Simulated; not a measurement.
# How the smearing shapes the phonons of LiHg (Pm-3m)

Aim: see how the phonons of LiHg (Pm-3m) along the first symmetry line respond to the electronic smearing.

Main program and level: unnamed code; DFT PBEsol, scalar-relativistic, plane waves, PAW.

Most raw output is cut from this account.

## 1. The structure

It takes space group Pm-3m (No. 221, cubic). Conventional cell: a = 3.287 Å, b = 3.287 Å, c = 3.287 Å, α = 90.00°, β = 90.00°, γ = 90.00°. Nearest to Li lie 8 Hg at 2.85 Å. Nearest to Hg lie 8 Li at 2.85 Å. Farther neighbours are not listed.

## 2. Relaxing cell and atoms

The structure is brought to rest under this functional.

The input, input.yaml:

```yaml
crystal:
  lattice:
    - [3.287, 0.0, 0.0]
    - [0.0, 3.287, 0.0]
    - [0.0, 0.0, 3.287]
  atoms:
    - { symbol: Li, position: [0.0, 0.0, 0.0] }
    - { symbol: Hg, position: [0.5, 0.5, 0.5] }
kpoints:
  mp_grid: { grid: [10, 10, 10] }
hamiltonian:
  xc: pbesol
scf:
  occupations: { method: gaussian, width: 0.1 }
output:
  forces: true
  stress: true
  eigenvalues: true
relax:
  adjacent_minimum: "off"
  f_tol: 0.005
  max_steps: 80
  cell: { stress_tol: 0.05 }
```

The run is started by

```
$ dft run input.yaml --threads 4 --pin off --max-ram 8192MiB --backend cpu --events-out ev --progress --plain --runs-dir out
```

The job ended after 1.8 s (4 threads of Arm Neoverse V2, shared host; peak memory 0.33 GiB; 6 s of CPU time).

Relaxation path:

| step | energy less that of the first step (eV) | largest force component (eV/Å) | pressure (GPa) | volume (Å³) |
| --- | --- | --- | --- | --- |
| 1 | 0.0000 | 0.0000 | -1.25 | 35.51 |
| 2 | -0.0043 | 0.0000 | 0.55 | 33.93 |
| 3 | -0.0049 | 0.0000 | -0.04 | 34.40 |
| 4 | -0.0047 | 0.0000 | -0.04 | 34.40 |

The log counts 1 steps on a newly chosen plane-wave basis, not all of them marked here; energy and pressure can jump at such steps.

| conventional cell, symmetrised | before | after | change |
| --- | --- | --- | --- |
| a (Å) | 3.287 | 3.252 | -1.1 % |
| b (Å) | 3.287 | 3.252 | -1.1 % |
| c (Å) | 3.287 | 3.252 | -1.1 % |
| volume (Å³/atom) | 17.76 | 17.20 | -3.1 % |

The relaxed structure:

```xyz
2
Lattice="3.2522 0.0000 0.0000 0.0000 3.2522 0.0000 0.0000 0.0000 3.2522" Properties=species:S:1:pos:R:3 pbc="T T T"
Li    0.0000    0.0000    0.0000
Hg    1.6261    1.6261    1.6261
```

Numbers from this step:

| Property | Result |
| --- | --- |
| pressure | -0.04248 GPa |
| volume per atom | 17.20 Å³ |
| metallic on mesh | yes |
| gap on the k-mesh | 0 eV |

The largest force is now zero by symmetry and the largest stress component 0.042 GPa, small enough for phonons.

## 3. Wavevectors along a line: Fermi–Dirac smearing of 0.1 eV

The smearing blurs the Fermi surface that screens the phonons; a Fermi–Dirac width is an electronic temperature.

The input, input.yaml:

```yaml
crystal:
  lattice:
    - [3.2522226904, 0.0, 0.0]
    - [0.0, 3.2522226904, 0.0]
    - [0.0, 0.0, 3.2522226904]
  atoms:
    - { symbol: Li, position: [0.0, 0.0, 0.0] }
    - { symbol: Hg, position: [0.5, 0.5, 0.5] }
kpoints:
  mp_grid: { grid: [16, 16, 16] }
hamiltonian:
  xc: pbesol
scf:
  occupations: { method: fermi_dirac, width: 0.1 }
output:
  eigenvalues: true
phonons:
  method: dfpt
  qpoints:
    - [0, 0, 0]
    - [0.0, 0.0625, 0.0]
    - [0.0, 0.1875, 0.0]
    - [0.0, 0.3125, 0.0]
    - [0.0, 0.4375, 0.0]
```

Wall time 2.6 min (4 threads); peak memory 1.6 GiB; 10 min of CPU time.

Each wavevector solved by linear response. The frequency by |q| along the line:

| \|q\| along the line (Å⁻¹) | mode 1 = mode 2 (cm⁻¹) | mode 3 (cm⁻¹) | mode 4 = mode 5 (cm⁻¹) | mode 6 (cm⁻¹) |
| --- | --- | --- | --- | --- |
| 0.000 | 0 | 0 | 279 | 279 |
| 0.121 | 11.6 | 14.8 | 280 | 281 |
| 0.362 | 32.0 | 40.5 | 286 | 297 |
| 0.604 | 45.8 | 57.3 | 293 | 311 |
| 0.845 | 52.2 | 66.0 | 298 | 315 |

## 4. Wavevectors along a line: Fermi–Dirac smearing of 0.25 eV

input.yaml: that of step 3 with these lines changed.

```diff
@@ -13,3 +13,3 @@
 scf:
-  occupations: { method: fermi_dirac, width: 0.1 }
+  occupations: { method: fermi_dirac, width: 0.25 }
 output:
```

Wider smearing eases the sum over k-points of a metal but moves the result away from its zero-temperature value.

Run time: 2.6 min. Hardware: 4 threads; peak memory 1.7 GiB.

Each wavevector solved by linear response. Frequency against |q| along the line:

| \|q\| along the line (Å⁻¹) | mode 1 = mode 2 (cm⁻¹) | mode 3 (cm⁻¹) | mode 4 = mode 5 (cm⁻¹) | mode 6 (cm⁻¹) |
| --- | --- | --- | --- | --- |
| 0.000 | 0 | 0 | 279 | 279 |
| 0.121 | 11.6 | 14.7 | 280 | 281 |
| 0.362 | 31.9 | 40.5 | 285 | 296 |
| 0.604 | 45.6 | 57.1 | 292 | 310 |
| 0.845 | 52.0 | 66.0 | 297 | 316 |

Against step 3 (now smearing width 0.25 eV), the free energy moves by -25.4 meV an atom.

## 5. Phonons along a line: Fermi–Dirac smearing of 0.04 eV

input.yaml: that of step 4 with these lines changed.

```diff
@@ -13,3 +13,3 @@
 scf:
-  occupations: { method: fermi_dirac, width: 0.25 }
+  occupations: { method: fermi_dirac, width: 0.04 }
 output:
```

Narrower smearing comes nearer the zero-temperature value but asks more of the mesh.

Run time: 2.5 min. Hardware: 4 threads; peak memory 1.6 GiB; 9.8 min of CPU time.

Each wavevector solved by linear response. Frequency against |q| along the line:

| \|q\| along the line (Å⁻¹) | mode 1 = mode 2 (cm⁻¹) | mode 3 (cm⁻¹) | mode 4 = mode 5 (cm⁻¹) | mode 6 (cm⁻¹) |
| --- | --- | --- | --- | --- |
| 0.000 | 0 | 0 | 279 | 279 |
| 0.121 | 11.7 | 15.1 | 280 | 281 |
| 0.362 | 32.2 | 40.3 | 286 | 297 |
| 0.604 | 46.0 | 58.1 | 294 | 314 |
| 0.845 | 52.3 | 65.8 | 298 | 314 |

Against step 3 (now smearing width 0.04 eV), the free energy moves by +4.0 meV an atom.

## 6. Wavevectors along a line: Methfessel–Paxton smearing of 0.2 eV

Each wavevector is solved by itself, so no interpolation smooths a dip of the branch.

input.yaml: that of step 5 with these lines changed.

```diff
@@ -13,3 +13,3 @@
 scf:
-  occupations: { method: fermi_dirac, width: 0.04 }
+  occupations: { method: methfessel_paxton, width: 0.2 }
 output:
```

Run time: 2.6 min. Hardware: 4 threads; peak memory 1.6 GiB; 10 min of CPU time.

Each wavevector solved by linear response. Frequency against |q| along the line:

| \|q\| along the line (Å⁻¹) | mode 1 = mode 2 (cm⁻¹) | mode 3 (cm⁻¹) | mode 4 = mode 5 (cm⁻¹) | mode 6 (cm⁻¹) |
| --- | --- | --- | --- | --- |
| 0.000 | 0 | 0 | 279 | 279 |
| 0.121 | 11.7 | 14.9 | 280 | 281 |
| 0.362 | 32.1 | 40.4 | 286 | 297 |
| 0.604 | 45.9 | 57.8 | 294 | 313 |
| 0.845 | 52.2 | 65.9 | 298 | 315 |

Against step 3 (now occupations Methfessel-Paxton and smearing width 0.2 eV), the free energy moves by +4.8 meV an atom.

## 7. Smearing and the soft branch

Table of lowest frequency by |q| along the line:

| \|q\| along the line (Å⁻¹) | fermi dirac 0.1 eV, k 16x16x16 (cm⁻¹) | fermi dirac 0.25 eV, k 16x16x16 (cm⁻¹) | fermi dirac 0.04 eV, k 16x16x16 (cm⁻¹) | methfessel paxton 0.2 eV, k 16x16x16 (cm⁻¹) |
| --- | --- | --- | --- | --- |
| 0.000 | 0 | 0 | 0 | 0 |
| 0.121 | 11.6 | 11.6 | 11.7 | 11.7 |
| 0.362 | 32.0 | 31.9 | 32.2 | 32.1 |
| 0.604 | 45.8 | 45.6 | 46.0 | 45.9 |
| 0.845 | 52.2 | 52.0 | 52.3 | 52.2 |

## 8. Summary of results

```json
{
  "phonon run of the rows without a label of their own": "PBEsol, k 16×16×16",
  "lowest branch at the last solved point, Fermi–Dirac 0.1 eV": "52.2 cm⁻¹ at |q| = 0.845 Å⁻¹",
  "lowest branch at the last solved point, Fermi–Dirac 0.25 eV": "52.0 cm⁻¹ at |q| = 0.845 Å⁻¹",
  "lowest branch at the last solved point, Fermi–Dirac 0.04 eV": "52.3 cm⁻¹ at |q| = 0.845 Å⁻¹",
  "lowest branch at the last solved point, Methfessel–Paxton 0.2 eV": "52.2 cm⁻¹ at |q| = 0.845 Å⁻¹"
}
```

No branch softens by more than 4 % of the top frequency as the smearing narrows, so no anomaly that hangs on the smearing shows at these points. The line holds 5 wavevectors, so a narrow dip between them would be missed. Between Fermi–Dirac 0.25 eV and Fermi–Dirac 0.04 eV the largest change, with modes counted by rank of frequency, is in mode 6 at |q| = 0.604 Å⁻¹, from 310 to 314 cm⁻¹; the branches hardly feel the smearing. Where branches cross, a count by rank can hide a softening. At the narrowest width the k mesh may not resolve the Fermi surface, so part of the change can be mesh noise. Spin–orbit coupling, left out here, matters for Hg.

[Logs are printed without paths, hosts, clocks, repeated set-up lines and the standing remarks that a program may print on its own settings, such as how far it seeks lower states.]

[Hosts, paths, dates, database ids (printed as entryN), source tags and the programs' standing remarks are cut or masked in the printed files.]
